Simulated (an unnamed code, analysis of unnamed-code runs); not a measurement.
# monolayer AlClO with V_Al-H2, part 2 of 2

Question: what does V_Al-H2 cost in monolayer AlClO, which spin state does it take, and where do its states lie against the vacuum level? Model: a cell of 96 host atoms with 1 Al taken out and 2 H put in, with vacuum above and below.

unnamed code; plane-wave PAW DFT, PBEsol; supercells relaxed in a periodic cell with vacuum, the primitive cell and the final single points with the Coulomb interaction cut along the normal.

So far. Step 6 (Energies and states on the vacuum scale): Under PBEsol at the zone centre alone, the highest filled state is spin down, spread over 17 of 97 atoms, and the lowest empty one, 0.21 eV above it, is spin down, spread over 5 of 97 atoms.

## Step 6: Energies and states on the vacuum scale (continued)

Spin density in the ca plane at fractional y = 0.500, through the centre, with atoms of Al and Cl and O and H within 0.45 Å of it.

Values in units of 1e-3 e/Å³, 13 rows by 16 columns, each cell a mean:
```
 0.0  0.0  0.0  0.0  0.0  0.0  0.0  0.0  0.0  0.0  0.0  0.0  0.0  0.0  0.0  0.0
 0.0  0.0  0.0  0.0  0.0  0.0  0.0  0.0  0.0  0.0  0.0  0.0  0.0  0.0  0.0  0.0
 0.0  0.0  0.0  0.0  0.0  0.0  0.0  0.0  0.0  0.0  0.0  0.0  0.0  0.0  0.0  0.0
 0.0  0.0  0.0  0.0  0.0  0.0  0.0  0.0  0.0  0.0  0.0  0.0  0.0  0.0  0.0  0.0
 0.0  0.0  0.0  0.0  0.0  0.0  0.0 -0.4 -0.7 -0.1 -0.1  0.0  0.0  0.0  0.0  0.0
 0.0  0.0  0.0  0.0  0.0  0.0  0.0 -0.1 -0.6 -1.0 -0.4 -0.1  0.0  0.0  0.0  0.0
 0.0  0.0  0.0  0.0  0.0  0.0  0.0 -0.1 -0.6 -1.4 -0.6 -0.2  0.0  0.0  0.0  0.0
 0.0  0.0  0.0  0.0  0.0  0.0  0.0 -0.2 -0.8 -0.8 -0.4 -0.1  0.0  0.0  0.0  0.0
 0.0  0.0  0.0  0.0  0.0  0.0  0.0 -0.3 -0.3  0.0  0.0  0.0  0.0  0.0  0.0  0.0
 0.0  0.0  0.0  0.0  0.0  0.0  0.0  0.0  0.0  0.0  0.0  0.0  0.0  0.0  0.0  0.0
 0.0  0.0  0.0  0.0  0.0  0.0  0.0  0.0  0.0  0.0  0.0  0.0  0.0  0.0  0.0  0.0
 0.0  0.0  0.0  0.0  0.0  0.0  0.0  0.0  0.0  0.0  0.0  0.0  0.0  0.0  0.0  0.0
 0.0  0.0  0.0  0.0  0.0  0.0  0.0  0.0  0.0  0.0  0.0  0.0  0.0  0.0  0.0  0.0
```
Columns run along c (16.0 Å, from fractional 0.30 to 0.73 of the cell), rows up along a (14.5 Å). Atoms in or near the plane, at fractional coordinates: Al at (0.52, 0.00), Cl at (0.43, 0.13), O at (0.51, 0.12), Al at (0.52, 0.25), Cl at (0.43, 0.38), O at (0.51, 0.37), Cl at (0.43, 0.62), O at (0.51, 0.63), Al at (0.52, 0.75), Cl at (0.43, 0.87), O at (0.51, 0.88), H at (0.53, 0.42), H at (0.53, 0.58).

Valence density in the ca plane at fractional y = 0.500, through the centre, with atoms of Al and Cl and O and H within 0.45 Å of it. It is the smooth field of the valence electrons, not physical close to the nuclei.

Values in e/Å³, 13 rows by 16 columns, each cell a mean:
```
0.0 0.0 0.0 0.0 0.3 0.3 0.1 0.3 0.3 0.1 0.1 0.0 0.0 0.0 0.0 0.0
0.0 0.0 0.0 0.1 1.2 1.2 0.3 2.8 2.3 0.1 0.0 0.0 0.0 0.0 0.0 0.0
0.0 0.0 0.0 0.0 0.4 0.5 0.1 0.4 0.4 0.1 0.1 0.0 0.0 0.0 0.0 0.0
0.0 0.0 0.0 0.0 0.1 0.1 0.1 0.2 0.2 0.1 0.1 0.0 0.0 0.0 0.0 0.0
0.0 0.0 0.0 0.0 1.0 1.1 0.3 2.1 2.4 0.1 0.0 0.0 0.0 0.0 0.0 0.0
0.0 0.0 0.0 0.0 0.6 0.8 0.2 0.7 1.1 0.1 0.0 0.0 0.0 0.0 0.0 0.0
0.0 0.0 0.0 0.0 0.1 0.1 0.0 0.0 0.1 0.1 0.1 0.0 0.0 0.0 0.0 0.0
0.0 0.0 0.0 0.0 0.8 1.0 0.2 1.2 1.7 0.1 0.0 0.0 0.0 0.0 0.0 0.0
0.0 0.0 0.0 0.0 0.8 1.0 0.2 1.6 1.9 0.1 0.0 0.0 0.0 0.0 0.0 0.0
0.0 0.0 0.0 0.0 0.1 0.1 0.1 0.1 0.1 0.2 0.1 0.0 0.0 0.0 0.0 0.0
0.0 0.0 0.0 0.0 0.6 0.7 0.1 0.7 0.6 0.1 0.0 0.0 0.0 0.0 0.0 0.0
0.0 0.0 0.0 0.1 1.1 1.2 0.3 2.6 2.1 0.1 0.0 0.0 0.0 0.0 0.0 0.0
0.0 0.0 0.0 0.0 0.1 0.2 0.1 0.2 0.2 0.1 0.1 0.0 0.0 0.0 0.0 0.0
```
Columns run along c (16.0 Å, from fractional 0.30 to 0.73 of the cell), rows up along a (14.5 Å). Atoms in or near the plane, at fractional coordinates: Al at (0.52, 0.00), Cl at (0.43, 0.13), O at (0.51, 0.12), Al at (0.52, 0.25), Cl at (0.43, 0.38), O at (0.51, 0.37), Cl at (0.43, 0.62), O at (0.51, 0.63), Al at (0.52, 0.75), Cl at (0.43, 0.87), O at (0.51, 0.88), H at (0.53, 0.42), H at (0.53, 0.58).

Electrostatic potential energy in the ca plane at fractional y = 0.500, through the centre, with atoms of Al and Cl and O and H within 0.45 Å of it. With pseudopotentials it is smooth inside the atoms' cores, unlike the true potential.

Values in eV, 13 rows by 16 columns, each cell a mean:
```
  0   0   0   0  -4  -6  -3 -13 -18  -7  -1   0   0   0   0   0
  0   0   0  -1 -30 -36  -6 -28 -23  -2   0   0   0   0   0   0
  0   0   0   0  -7  -9  -3 -13 -18  -8  -1   0   0   0   0   0
  0   0   0   0  -1  -2  -3 -13 -18 -10  -2   0   0   0   0   0
  0   0   0  -1 -23 -33  -6 -22 -25  -4  -1   0   0   0   0   0
  0   0   0   0 -12 -19  -4  -9 -24  -7  -1   0   0   0   0   0
  0   0   0   0   0  -1  -1  -1  -4  -3  -1   0   0   0   0   0
  0   0   0   0 -17 -26  -5 -13 -29  -7  -1   0   0   0   0   0
  0   0   0  -1 -18 -27  -5 -19 -22  -4  -1   0   0   0   0   0
  0   0   0   0   0  -1  -2 -15 -18 -11  -2   0   0   0   0   0
  0   0   0   0 -12 -15  -4 -14 -19  -6  -1   0   0   0   0   0
  0   0   0  -1 -27 -33  -6 -26 -22  -2   0   0   0   0   0   0
  0   0   0   0  -2  -3  -3 -13 -18  -9  -1   0   0   0   0   0
```
Columns run along c (16.0 Å, from fractional 0.30 to 0.73 of the cell; values clipped at the 3rd and 97th percentile), rows up along a (14.5 Å). Atoms in or near the plane, at fractional coordinates: Al at (0.52, 0.00), Cl at (0.43, 0.13), O at (0.51, 0.12), Al at (0.52, 0.25), Cl at (0.43, 0.38), O at (0.51, 0.37), Cl at (0.43, 0.62), O at (0.51, 0.63), Al at (0.52, 0.75), Cl at (0.43, 0.87), O at (0.51, 0.88), H at (0.53, 0.42), H at (0.53, 0.58).

Formation energy from total energies, with Al (fcc) and H (H2 molecule) as references:

```
total moment (μB)  formation energy (eV)
                1                   5.03
```

## Step 7: What came out

```yaml
valence_top_of_the_perfect_sheet_below_vacuum: 7.84 eV
gap_of_the_perfect_sheet_pbesol: 5.89 eV
largest_displacement_common_shift_taken_out: 0.78 Å
atoms_nearest_to_the_centre: H 1.36, H 1.36, O 1.85, O 1.85, O 2.06, O 2.06 Å
formation_energy_elements_as_references_pbesol: 5.03 eV
moment_of_the_lowest_state_among_those_obtained: 1 μB
```

In words: Under PBEsol the neutral defect costs 5.03 eV against the perfect sheet and the elements' reference phases, with the moment held at 1 μB, the only one obtained. Limits: the images lie 12.6 Å apart in the plane; semilocal functionals make the gap too small and spread bound carriers; Kohn–Sham levels are not transition levels, and excitons, strong in sheets, are left out; a free-standing sheet, no substrate.

Wall times in the study that this comes from, which may hold more runs than are used here (unnamed code, cutoff 420 eV), on shared hosts:

| run | level | formula | atoms | k-mesh | hardware | runs | wall time |
| --- | --- | --- | --- | --- | --- | --- | --- |
| cell relaxation | PBEsol | Al | 1 | 16×16×16 | 1 thread of Arm Neoverse V2 | 1 | 5.9 s |
| relaxation of atoms | PBEsol | H | 2 | 1×1×1 | 1 thread of Arm Neoverse V2 | 1 | 14 s |
| cell relaxation | PBEsol | AlClO | 6 | 9×9×1 | 4 threads of Arm Neoverse V1 | 1 | 39 s |
| SCF | PBEsol | AlClO | 96 | 1×1×1 | 4 threads of Arm Neoverse V1 | 1 | 20 s |
| relaxation of atoms | PBEsol | AlClO | 96 | 1×1×1 | 4 threads of Arm Neoverse V1 | 1 | 92 s |
| SCF and bands | PBEsol | AlClO | 6 | 4×4×1 | 4 threads of Arm Neoverse V1 | 1 | 7.3 s |
| relaxation of atoms | PBEsol, spin-polarised | Al31H2Cl32O32 | 97 | 1×1×1 | 4 threads of Arm Neoverse V1 | 1 | 9.3 min |
| SCF | PBEsol, spin-polarised | Al31H2Cl32O32 | 97 | 1×1×1 | 4 threads of Arm Neoverse V1 | 2 | 4 to 5.5 min each |
| relaxation of atoms | PBEsol | Cl | 2 | 1×1×1 | 1 thread of Arm Neoverse V2 | 1 | 19 s |
| relaxation of atoms | PBEsol, spin-polarised | O | 2 | 1×1×1 | 1 thread of Arm Neoverse V2 | 1 | 1.8 min |

[Logs are printed without paths, hosts, clocks, repeated set-up lines and the standing remarks that a program may print on its own settings, such as how far it seeks lower states.]

[Hosts, paths, dates, database ids (printed as entryN), source tags and the programs' standing remarks are cut or masked in the printed files.]

[Maps of the electrostatic potential energy from the unnamed code leave out the sawtooth potential of an applied field or a dipole correction, so their vacuum need not be flat.]
